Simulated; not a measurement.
# CaO (Fm-3m):Mg_i (void), thermodynamic levels from a 54-atom cell

Charge states of Mg_i (void) in CaO (Fm-3m), set against the band edges. Model: a cell of 54 host atoms with 1 Mg put in.

Method: place-levels on r2SCAN runs: charge-transition levels and formation energies with image-charge correction and potential alignment at the atomic sites; PAW set soft_1.

## 1. The starting structure

The cell holds 55 atoms: 27 Ca, 27 O and 1 Mg. Its edges and angles: a = 10.173 Å, b = 10.173 Å, c = 10.173 Å, α = 60.0°, β = 60.0°, γ = 60.0°. It derives from CaO (space group Fm-3m). Nearest the centre at fractional (0.083, 0.750, 0.750): Mg55 at 0.00 Å, O54 at 2.08 Å, Ca17 at 2.08 Å, Ca5 at 2.08 Å, O16 at 2.08 Å, O12 at 2.08 Å, Ca13 at 2.08 Å, Ca35 at 2.08 Å.

Known beforehand: the electronic dielectric constant, 3.85, and the static one, 16.67, computed on the host (DFPT, PBEsol, on the r2SCAN cell), and a cell off the functional's own equilibrium shifts the ionic part.

The cell's shortest repeat is 10.2 Å.

## 2. Charge states

A transition level is the Fermi level at which two charge states cost the same, so each charge needs its own total energy, at its own relaxed structure.

Each atom starts 0.05 Å or so off its site in a random direction: a symmetric start keeps its symmetry, and would miss off-centre moves and Jahn–Teller distortions. Forces are taken at one point at (¼, ¼, ¼). The cell holds 1 electron fewer than the neutral one, with a uniform background that keeps it neutral on the whole. The electron count is odd, so at least one spin is unpaired; this run locks the moment at 1 μB.

The sampling was tested on the host first: at the k-points planned (1x1x1 shifted 0.25 0.25 0.25) its energy lies 0.005 eV an atom from the dense-mesh value, under the bound of 0.02 eV set for this test; that bounds the host's error, not the defect's.

One state's input; the others differ in charge, spin, start and seed, and in occupations where the table says so.

File qp1_M1.relax/input.yaml:

```yaml
crystal:
  lattice:
    - [0.0, 7.19307716, 7.19307716]
    - [7.19307716, 0.0, 7.19307716]
    - [7.19307716, 7.19307716, 0.0]
  atoms:
    - { symbol: Ca, position: [0.0, 0.0, 0.0] }
    - { symbol: O, position: [0.16666667, 0.16666667, 0.16666667] }
    - { symbol: Ca, position: [0.0, 0.0, 0.33333333] }
[... 1 atom line left out ...]
    - { symbol: Ca, position: [0.0, 0.0, 0.66666667] }
[... 1 atom line left out ...]
    - { symbol: Ca, position: [0.0, 0.33333333, 0.0] }
[... 2 atom lines left out ...]
    - { symbol: O, position: [0.16666667, 0.5, 0.5] }
[... 1 atom line left out ...]
    - { symbol: O, position: [0.16666667, 0.5, 0.83333333] }
    - { symbol: Ca, position: [0.0, 0.66666667, 0.0] }
[... 2 atom lines left out ...]
    - { symbol: O, position: [0.16666667, 0.83333333, 0.5] }
    - { symbol: Ca, position: [0.0, 0.66666667, 0.66666667] }
    - { symbol: O, position: [0.16666667, 0.83333333, 0.83333333] }
[... 16 atom lines left out ...]
    - { symbol: Ca, position: [0.33333333, 0.66666667, 0.66666667] }
[... 1 atom line left out ...]
    - { symbol: Ca, position: [0.66666667, 0.0, 0.0] }
[... 2 atom lines left out ...]
    - { symbol: O, position: [0.83333333, 0.16666667, 0.5] }
    - { symbol: Ca, position: [0.66666667, 0.0, 0.66666667] }
    - { symbol: O, position: [0.83333333, 0.16666667, 0.83333333] }
[... 1 atom line left out ...]
    - { symbol: O, position: [0.83333333, 0.5, 0.16666667] }
[... 3 atom lines left out ...]
    - { symbol: O, position: [0.83333333, 0.5, 0.83333333] }
    - { symbol: Ca, position: [0.66666667, 0.66666667, 0.0] }
[... 2 atom lines left out ...]
    - { symbol: O, position: [0.83333333, 0.83333333, 0.5] }
[... 1 atom line left out ...]
    - { symbol: O, position: [0.83333333, 0.83333333, 0.83333333] }
    - { symbol: Mg, position: [0.083333, 0.75, 0.75] }
  host:
    repeats: [3, 3, 3]
    atoms:
      - { symbol: Ca, position: [0.0, 0.0, 0.0] }
      - { symbol: O, position: [0.5, 0.5, 0.5] }
total_charge: 1
basis:
  ecutwfc: 500
  xc_grid: 2
hamiltonian:
  xc: r2scan
  pseudopotentials: { kind: paw, paw: { folder: soft_1 } }
kpoints:
  mp_grid: { grid: [1, 1, 1], shift: [0.25, 0.25, 0.25] }
magnetization:
  spin_polarized: true
  initial_magnetization: 1
  spin_locking: { lock_magnetization: hard }
scf:
  occupations: { method: fixed }
  max_iter: 80
output:
  forces: true
  charged_corrections:
    epsilon: 3.85
    static_epsilon: 16.67
    defect_position: [0.083333, 0.75, 0.75]
relax:
  f_tol: 0.02
  max_steps: 80
  random_displacement: { amplitude: 0.05, seed: 9986 }
checkpoint:
  write: "../qp1_M1.relax.run"
  compress: false
  write_wavefunctions: true
  write_every: 100000
```

Run with:

```
$ dft run input.yaml --threads 4 --pin off --max-ram 15073MiB --backend cpu --events-out ev --progress --plain --runs-dir out
```

The relaxed structure is kept and the sampling changed to a 2×2×2 shifted mesh.

The run of this state that the levels use, under r2SCAN:

File qp1_M1.point/input.yaml:

```yaml
crystal:
  checkpoint: "../qp1_M1.relax.run"
  host: checkpoint
total_charge: 1
basis:
  ecutwfc: 500
  xc_grid: 2
hamiltonian:
  xc: r2scan
  pseudopotentials: { kind: paw, paw: { folder: soft_1 } }
kpoints:
  mp_grid: { grid: [2, 2, 2], shift: [0.5, 0.5, 0.5] }
magnetization:
  spin_polarized: true
  initial_magnetization: 1
  spin_locking: { lock_magnetization: hard }
scf:
  occupations: { method: fermi_dirac, width: 0.01 }
  max_iter: 80
output:
  forces: true
  eigenvalues: true
  charged_corrections:
    epsilon: 3.85
    static_epsilon: 16.67
    defect_position: [0.083333, 0.75, 0.75]
  eigenstates: { localisation: true }
  populations: true
  efg: {}
checkpoint:
  read: "../qp1_M1.relax.run"
  write: "../qp1_M1.point.run"
  compress: false
  write_wavefunctions: false
  write_every: 100000
```

Relaxations under r2SCAN at one point at (¼, ¼, ¼); times on 4 threads of Arm Neoverse V1, shared host:

| charge | moment (μB) | occupations | outcome | steps | largest displacement against the far atoms (Å) | time |
| --- | --- | --- | --- | --- | --- | --- |
| 0 | 0 | fixed | converged | 9 | 0.40 | 2.6 min |
| +1 | 1 | fixed | converged | 7 | 0.39 | 5.2 min |
| +2 | 0 | fixed | converged | 5 | 0.37 | 1.7 min |
| 0 | 2 | fixed | converged | 9 | 0.38 | 6.2 min |

Single points under r2SCAN at a 2×2×2 shifted mesh; times on 4 threads of Arm Neoverse V1, shared host:

| charge | moment (μB) | occupations | outcome | time |
| --- | --- | --- | --- | --- |
| 0 | 0 | fermi-dirac | converged | 2 min |
| +1 | 1 | fermi-dirac | converged | 4.3 min |
| +2 | 0 | fermi-dirac | converged | 1.7 min |
| 0 | 2 | fermi-dirac | converged | 4.9 min |

Distances (Å) from Mg55 to the nearest atoms after relaxation with r2SCAN:

| charge | moment (μB) | 1. | 2. | 3. | 4. | 5. | 6. |
| --- | --- | --- | --- | --- | --- | --- | --- |
| 0 | 0 | O 1.93 | O 1.93 | O 1.93 | O 1.94 | Ca 2.45 | Ca 2.45 |
| 0 | 2 | O 1.93 | O 1.93 | O 1.93 | O 1.93 | Ca 2.45 | Ca 2.45 |
| +1 | 1 | O 1.93 | O 1.93 | O 1.93 | O 1.94 | Ca 2.44 | Ca 2.45 |
| +2 | 0 | O 1.93 | O 1.93 | O 1.93 | O 1.93 | Ca 2.44 | Ca 2.44 |

## 3. Placing the levels, r2SCAN

A charged cell interacts with its images and the background, and its potential has another zero than the host's. place-levels removes the first by a point-charge model, screened by the static dielectric constant since the ions have relaxed around the charge, and the second by comparing potentials at atoms far from the defect.

The host is a run of the defect-free crystal in the same cutoffs, grids and k-points, so that basis and sampling errors cancel in part in the differences. The host is run in a cell of 2 atoms on a matching mesh. Its band edges are searched through the zone by a band path, so the gap is smaller than, or equal to, that on the mesh. Chemical potentials are energies per atom of Mg (hcp), run with the same functional and cutoff.

File levels.point.yaml:

```yaml
host:
  run: host.point.run
states: [q0.point.run, qp1_M1.point.run, qp2.point.run, q0_M2.point.run]
geometry_from:
  q0.point.run: q0.relax.run
  qp1_M1.point.run: qp1_M1.relax.run
  qp2.point.run: qp2.relax.run
  q0_M2.point.run: q0_M2.relax.run
chemical_potentials:
  Mg:
    energy: -1926.407918
    dataset: "<sha256 of the dataset>"
epsilon: 3.85
static_epsilon: 16.67
vertical:
  - { from: qp1_M1.point.run, to: qp1_M1.point_neutral.run }
  - { from: qp2.point.run, to: qp2.point_neutral.run }
```

Run with:

```
$ dft place-levels levels.point.yaml -- --threads 4 --pin off --max-ram 15073MiB
```

Numbers of over 12 decimals in the logs are rounded to 6 here.

What it wrote:

```text
[... repeated set-up lines and file paths are left out, and long positions are rounded to six places ...]
(+2/+1) 4.075 eV above the valence edge, 0.123 eV under the conduction edge
(+1/0) 4.246 eV above the valence edge (+4.252 eV without the band-filling correction), in the conduction band
formation energy of charge +2: -1.388 eV with the Fermi level at the valence edge
formation energy of charge +1: +2.687 eV with the Fermi level at the valence edge
formation energy of charge 0: +6.933 eV with the Fermi level at the valence edge
vertical +1 to 0: no energy, since no alignment is typed
  the change from vertical[0].from (qp1_M1.point.run) to vertical[0].to (qp1_M1.point_neutral.run): by its potential at epsilon 3.85 it stands at 0.822 0.488 0.365, with an rms radius of about 5.9 Å (3.5 3.5 3.4 Å across the planes of the cell's vectors); [...]
vertical +2 to 0: no energy, since no alignment is typed
  the change from vertical[1].from (qp2.point.run) to vertical[1].to (qp2.point_neutral.run): by its potential at epsilon 3.85 it stands at 0.771 0.440 0.439, with an rms radius of about 6.1 Å (3.5 3.5 3.5 Å across the planes of the cell's vectors); [...]
  edges by r2scan, gap 4.197 eV; the host is sampled to repeats of 20.35 Å
  the defect's cells are sampled to repeats of 20.35 Å, like sampling
  charge +2: -66583.2007 eV with its correction of +1.109 eV, at epsilon 16.67, aligned at sites: +0.2791 eV, mean over 22 atomic sites at or beyond 5.09 Å from the defect at [0.0833, 0.7500, 0.7500], with +0.000000 for the charge's moments and without [...]
  charge +1: -66571.6891 eV with its correction of +0.473 eV, at epsilon 16.67, aligned at sites: +0.3354 eV, mean over 22 atomic sites at or beyond 5.09 Å from the defect at [0.0833, 0.7500, 0.7500], with +0.000000 for the charge's moments and without [...]
  states[1] (qp1_M1.point.run): levels filled in part (TS 0.002 eV): its energy is of no whole electron's
  charge 0: +0.000 eV for its dipole among its images, +0.000 omitted
  states[0] (q0.point.run): levels filled in part (TS 0.002 eV): its energy is of no whole electron's
  charge 0: states[3] (q0_M2.point.run) stands 0.305 eV higher, with a moment of 2.00 μB against 0.00
  states[3] (q0_M2.point.run): levels filled in part (TS 0.005 eV): its energy is of no whole electron's
  of states[2] (qp2.point.run): how wide its charge is, is not read beside other atoms or cores, and a band state would take no correction. [...]
  of states[1] (qp1_M1.point.run): how wide its charge is, is not read beside other atoms or cores, and a band state would take no correction. [...]
  of states[0] (q0.point.run): a band-filling correction moves a carrier to the host's band edge, which changes its energy by -0.006 eV; [...]
  of states[3] (q0_M2.point.run): its alignment with the host at atomic sites is doubtful: the mean over the far sites moves by -0.0845 eV from their farther parts to their nearer, more than 0.05 eV. [...]
  vertical[0].from (qp1_M1.point.run): levels filled in part (TS 0.002 eV): its energy is of no whole electron's
  of vertical[0].from (qp1_M1.point.run): its displacements don't fall off away from the defect: farther atoms stand 0.016 Å off the host's places. [...]
  vertical[0].to (qp1_M1.point_neutral.run): levels filled in part (TS 0.005 eV): its energy is of no whole electron's
  of vertical[0].to (qp1_M1.point_neutral.run): its displacements don't fall off away from the defect: farther atoms stand 0.016 Å off the host's places. [...]
  of vertical[1].from (qp2.point.run): its displacements don't fall off away from the defect: farther atoms stand 0.013 Å off the host's places. [...]
  vertical[1].to (qp2.point_neutral.run): levels filled in part (TS 0.007 eV): its energy is of no whole electron's
  of vertical[1].to (qp2.point_neutral.run): its displacements don't fall off away from the defect: farther atoms stand 0.013 Å off the host's places. [...]
```

Wall time 0.42 s (4 threads of Arm Neoverse V1, shared host).

Levels between the charges placed, in eV above the valence top:

|  | gap (eV) | (+2/+1) | (+1/0) |
| --- | --- | --- | --- |
| r2SCAN | 4.20 | 4.07 | 4.25 |

Corrections by state:

| charge | moment (μB) | image terms and alignment (eV) | band filling (eV) | ε used | over the lowest of its charge, as the program ranks them, band filling apart (eV) |
| --- | --- | --- | --- | --- | --- |
| +2 | 0.0 | 1.109 | - | 16.67 | 0.000 |
| +1 | 1.0 | 0.473 | - | 16.67 | 0.000 |
| 0 | 0.0 | 0.000 | -0.006 | - | 0.000 |
| 0 | 2.0 | 0.000 | - | - | 0.305 |

The charged structures listed were also run neutral, and place-levels reads from each pair, by the potential or the spins, how wide the charge is by which they differ; that can be the carrier of either run.

| charge | rms radius (Å) | spread where it is widest against the cell (Å) | wide from (Å) | reading |
| --- | --- | --- | --- | --- |
| +2 | 6.1 | 3.50 | 1.44 | wide |
| +1 | 5.9 | 3.46 | 1.44 | wide |

The neutral runs of these pairs need not share the spin of the lowest neutral state, and very wide values only mean spread over the cell.

From the program's caveats on the states, each cut to its opening words:

- charge +2, +1 (1 μB): how wide its charge is, is not read beside other atoms or cores, and a band state would take no correction
- charge +2: its alignment with the host at atomic sites is doubtful: the mean over the far sites moves by -0.0658 eV from their farther parts to their nearer, more than [...]
- charge +2: its displacements don't fall off away from the defect: farther atoms stand 0.013 Å off the host's places
- charge +1 (1 μB): its alignment with the host at atomic sites is doubtful: the mean over the far sites moves by -0.0853 eV from their farther parts to their nearer, more than [...]
- charge +1 (1 μB), 0 (2 μB): its displacements don't fall off away from the defect: farther atoms stand 0.016 Å off the host's places
- charge +1 (1 μB): its moments are held at its close (magnetization.spin_locking), by a field of 0.076 eV a Bohr magneton, and its energy and levels are of the state that this [...]
- charge +1 (1 μB), 0 (2 μB): flagged: stability check not made
- charge 0: a band-filling correction moves a carrier to the host's band edge, which changes its energy by -0.006 eV
- charge 0: its alignment with the host at atomic sites is doubtful: the mean over the far sites moves by -0.0994 eV from their farther parts to their nearer, more than [...]
- charge 0: its displacements don't fall off away from the defect: farther atoms stand 0.019 Å off the host's places
- charge 0 (2 μB): its alignment with the host at atomic sites is doubtful: the mean over the far sites moves by -0.0845 eV from their farther parts to their nearer, more than [...]
- charge 0 (2 μB): its moments are held at its close (magnetization.spin_locking), by a field of 0.255 eV a Bohr magneton, and its energy and levels are of the state that this [...]

The host's formation energy from the elements is -3.216 eV per atom; it sets how far the chemical potentials can move.

Limit set by the element alone; other compounds of these elements are not counted. Chemical potentials from the elements' reference states: Ca 0.00 eV, O -6.43 eV, Mg 0.00 eV. Formation energies (Ca-rich), with the Fermi level at the valence top and at the conduction bottom (gap 4.20 eV):

| charge | at valence top (eV) | at conduction bottom (eV) | correction included (eV) |
| --- | --- | --- | --- |
| +2 | -1.39 | 7.01 | 1.11 |
| +1 | 2.69 | 6.88 | 0.47 |
| 0 | 6.93 | 6.93 | -0.01 |

```json
{"Fermi level (eV)": "0.00", "lowest formation energy (eV)": "-1.39"}
{"Fermi level (eV)": "0.38", "lowest formation energy (eV)": "-0.63"}
{"Fermi level (eV)": "0.76", "lowest formation energy (eV)": "0.14"}
{"Fermi level (eV)": "1.14", "lowest formation energy (eV)": "0.90"}
{"Fermi level (eV)": "1.53", "lowest formation energy (eV)": "1.66"}
{"Fermi level (eV)": "1.91", "lowest formation energy (eV)": "2.42"}
{"Fermi level (eV)": "2.29", "lowest formation energy (eV)": "3.19"}
{"Fermi level (eV)": "2.67", "lowest formation energy (eV)": "3.96"}
{"Fermi level (eV)": "3.05", "lowest formation energy (eV)": "4.72"}
{"Fermi level (eV)": "3.43", "lowest formation energy (eV)": "5.48"}
{"Fermi level (eV)": "3.82", "lowest formation energy (eV)": "6.24"}
{"Fermi level (eV)": "4.20", "lowest formation energy (eV)": "6.88"}
```

Limit set by the element alone; other compounds of these elements are not counted. Chemical potentials from the elements' reference states: O 0.00 eV, Ca -6.43 eV, Mg 0.00 eV. Formation energy by charge state (O-rich; gap 4.20 eV):

| charge | at valence top (eV) | at conduction bottom (eV) | correction included (eV) |
| --- | --- | --- | --- |
| +2 | -1.39 | 7.01 | 1.11 |
| +1 | 2.69 | 6.88 | 0.47 |
| 0 | 6.93 | 6.93 | -0.01 |

```
Fermi level (eV)  lowest formation energy (eV)
            0.00                         -1.39
            0.38                         -0.63
            0.76                          0.14
            1.14                          0.90
            1.53                          1.66
            1.91                          2.42
            2.29                          3.19
            2.67                          3.96
            3.05                          4.72
            3.43                          5.48
            3.82                          6.24
            4.20                          6.88
```

## 4. The same at the relaxations' own k-points

The relaxations' own energies give the levels at their sampling, for comparison.

File levels.relax_mesh.yaml:

```yaml
host:
  run: host.relax.run
states: [q0.relax.run, qp1_M1.relax.run, qp2.relax.run, q0_M2.relax.run]
chemical_potentials:
  Mg:
    energy: -1926.407918
    dataset: "<sha256 of the dataset>"
```

Run with:

```
$ dft place-levels levels.relax_mesh.yaml -- --threads 4 --pin off --max-ram 15073MiB
```

What it wrote:

```text
(+2/+1) 4.195 eV above the valence edge, in the conduction band
[...]
formation energy of charge +2: -1.402 eV with the Fermi level at the valence edge
formation energy of charge +1: +2.794 eV with the Fermi level at the valence edge
formation energy of charge 0: +7.019 eV with the Fermi level at the valence edge
  edges by r2scan, gap 4.183 eV; the host is sampled to repeats of 10.17 Å
[... the lines on each state left out ...]
```

Run time: 0.15 s. Hardware: 4 threads.

Levels between neighbouring charges, in eV above the valence top:

|  | gap (eV) | (+2/+1) | (+1/0) |
| --- | --- | --- | --- |
| one point at (¼, ¼, ¼) | 4.18 | 4.20 | 4.23 |
| a 2×2×2 shifted mesh | 4.20 | 4.07 | 4.25 |

Going from one point at (¼, ¼, ¼) to a 2×2×2 shifted mesh moves the levels that carry no band-filling term by up to 0.12 eV and formation energies against the elements by up to 0.11 eV; band-filling terms, which differ between samplings, are in these energies.

## 5. What came out

| Property | Result |
| --- | --- |
| gap of the host | 4.20 eV (r2SCAN) |
| level (plus 2/plus 1) | 4.07 eV above the valence top |
| level (plus 1/0) | 4.25 eV above the valence top, past the conduction bottom (4.25 eV above the valence top without the band-filling term) |
| lowest of the charges placed, just above the valence top (0.02 eV) | +2 |
| lowest of the charges placed, just below the conduction bottom (0.02 eV) | +1 |
| lowest formation energy at mid-gap of the charges run, Ca-rich | 2.81 eV |
| lowest formation energy at mid-gap of the charges run, O-rich | 2.81 eV |

**Reading.** Of the charges placed (0, +1 and +2), the lowest changes at 4.07 eV (+2/+1) above the valence top, in a gap of 4.20 eV. (+2/+1) lies nearer to a band edge than the share of the finite-size correction in it (0.64 eV), and that correction holds for a localised charge alone. (+2/+1) lies 0.12 eV from a band edge, less than the doubt on such levels. Charges above +2 and below 0 were not placed, so these runs say nothing of levels that involve them. States placed: +2 at 0 μB; +1 at 1 μB; 0 at 0 μB and 2 μB. Other spin states or structures, where not listed, weren't placed. Mg is taken at its element; compounds, which aren't counted here, bound the chemical potentials and would shift these formation energies. Going from one point at (¼, ¼, ¼) to a 2×2×2 shifted mesh moves the levels that carry no band-filling term by up to 0.12 eV and formation energies against the elements by up to 0.11 eV; band-filling terms, which differ between samplings, are in these energies. The program doubts the alignment of potentials for at least one state, a sign that the cell is small. What this leaves open: r2SCAN makes the gap too small and tends to spread out bound carriers; where a gas molecule sets a chemical potential or the host's formation energy, its binding is uncorrected; force components of up to 0.17 eV/Å remain in a run at the final settings.

[Logs are printed without paths, hosts, clocks, repeated set-up lines and the standing remarks that a program may print on its own settings, such as how far it seeks lower states.]

[Hosts, paths, dates, database ids (printed as entryN), source tags and the programs' standing remarks are cut or masked in the printed files.]

[Where a table of states has a column of steps, it counts the stored structures, which are thinned; the runs took as many ionic steps or more.]

[A defect's name tells the site on which it was built; relaxed atoms can leave that site.]

[For some hosts the program warned that the k-mesh of the response run may be too coarse for force constants and the static dielectric constant; such warnings are not shown here.]
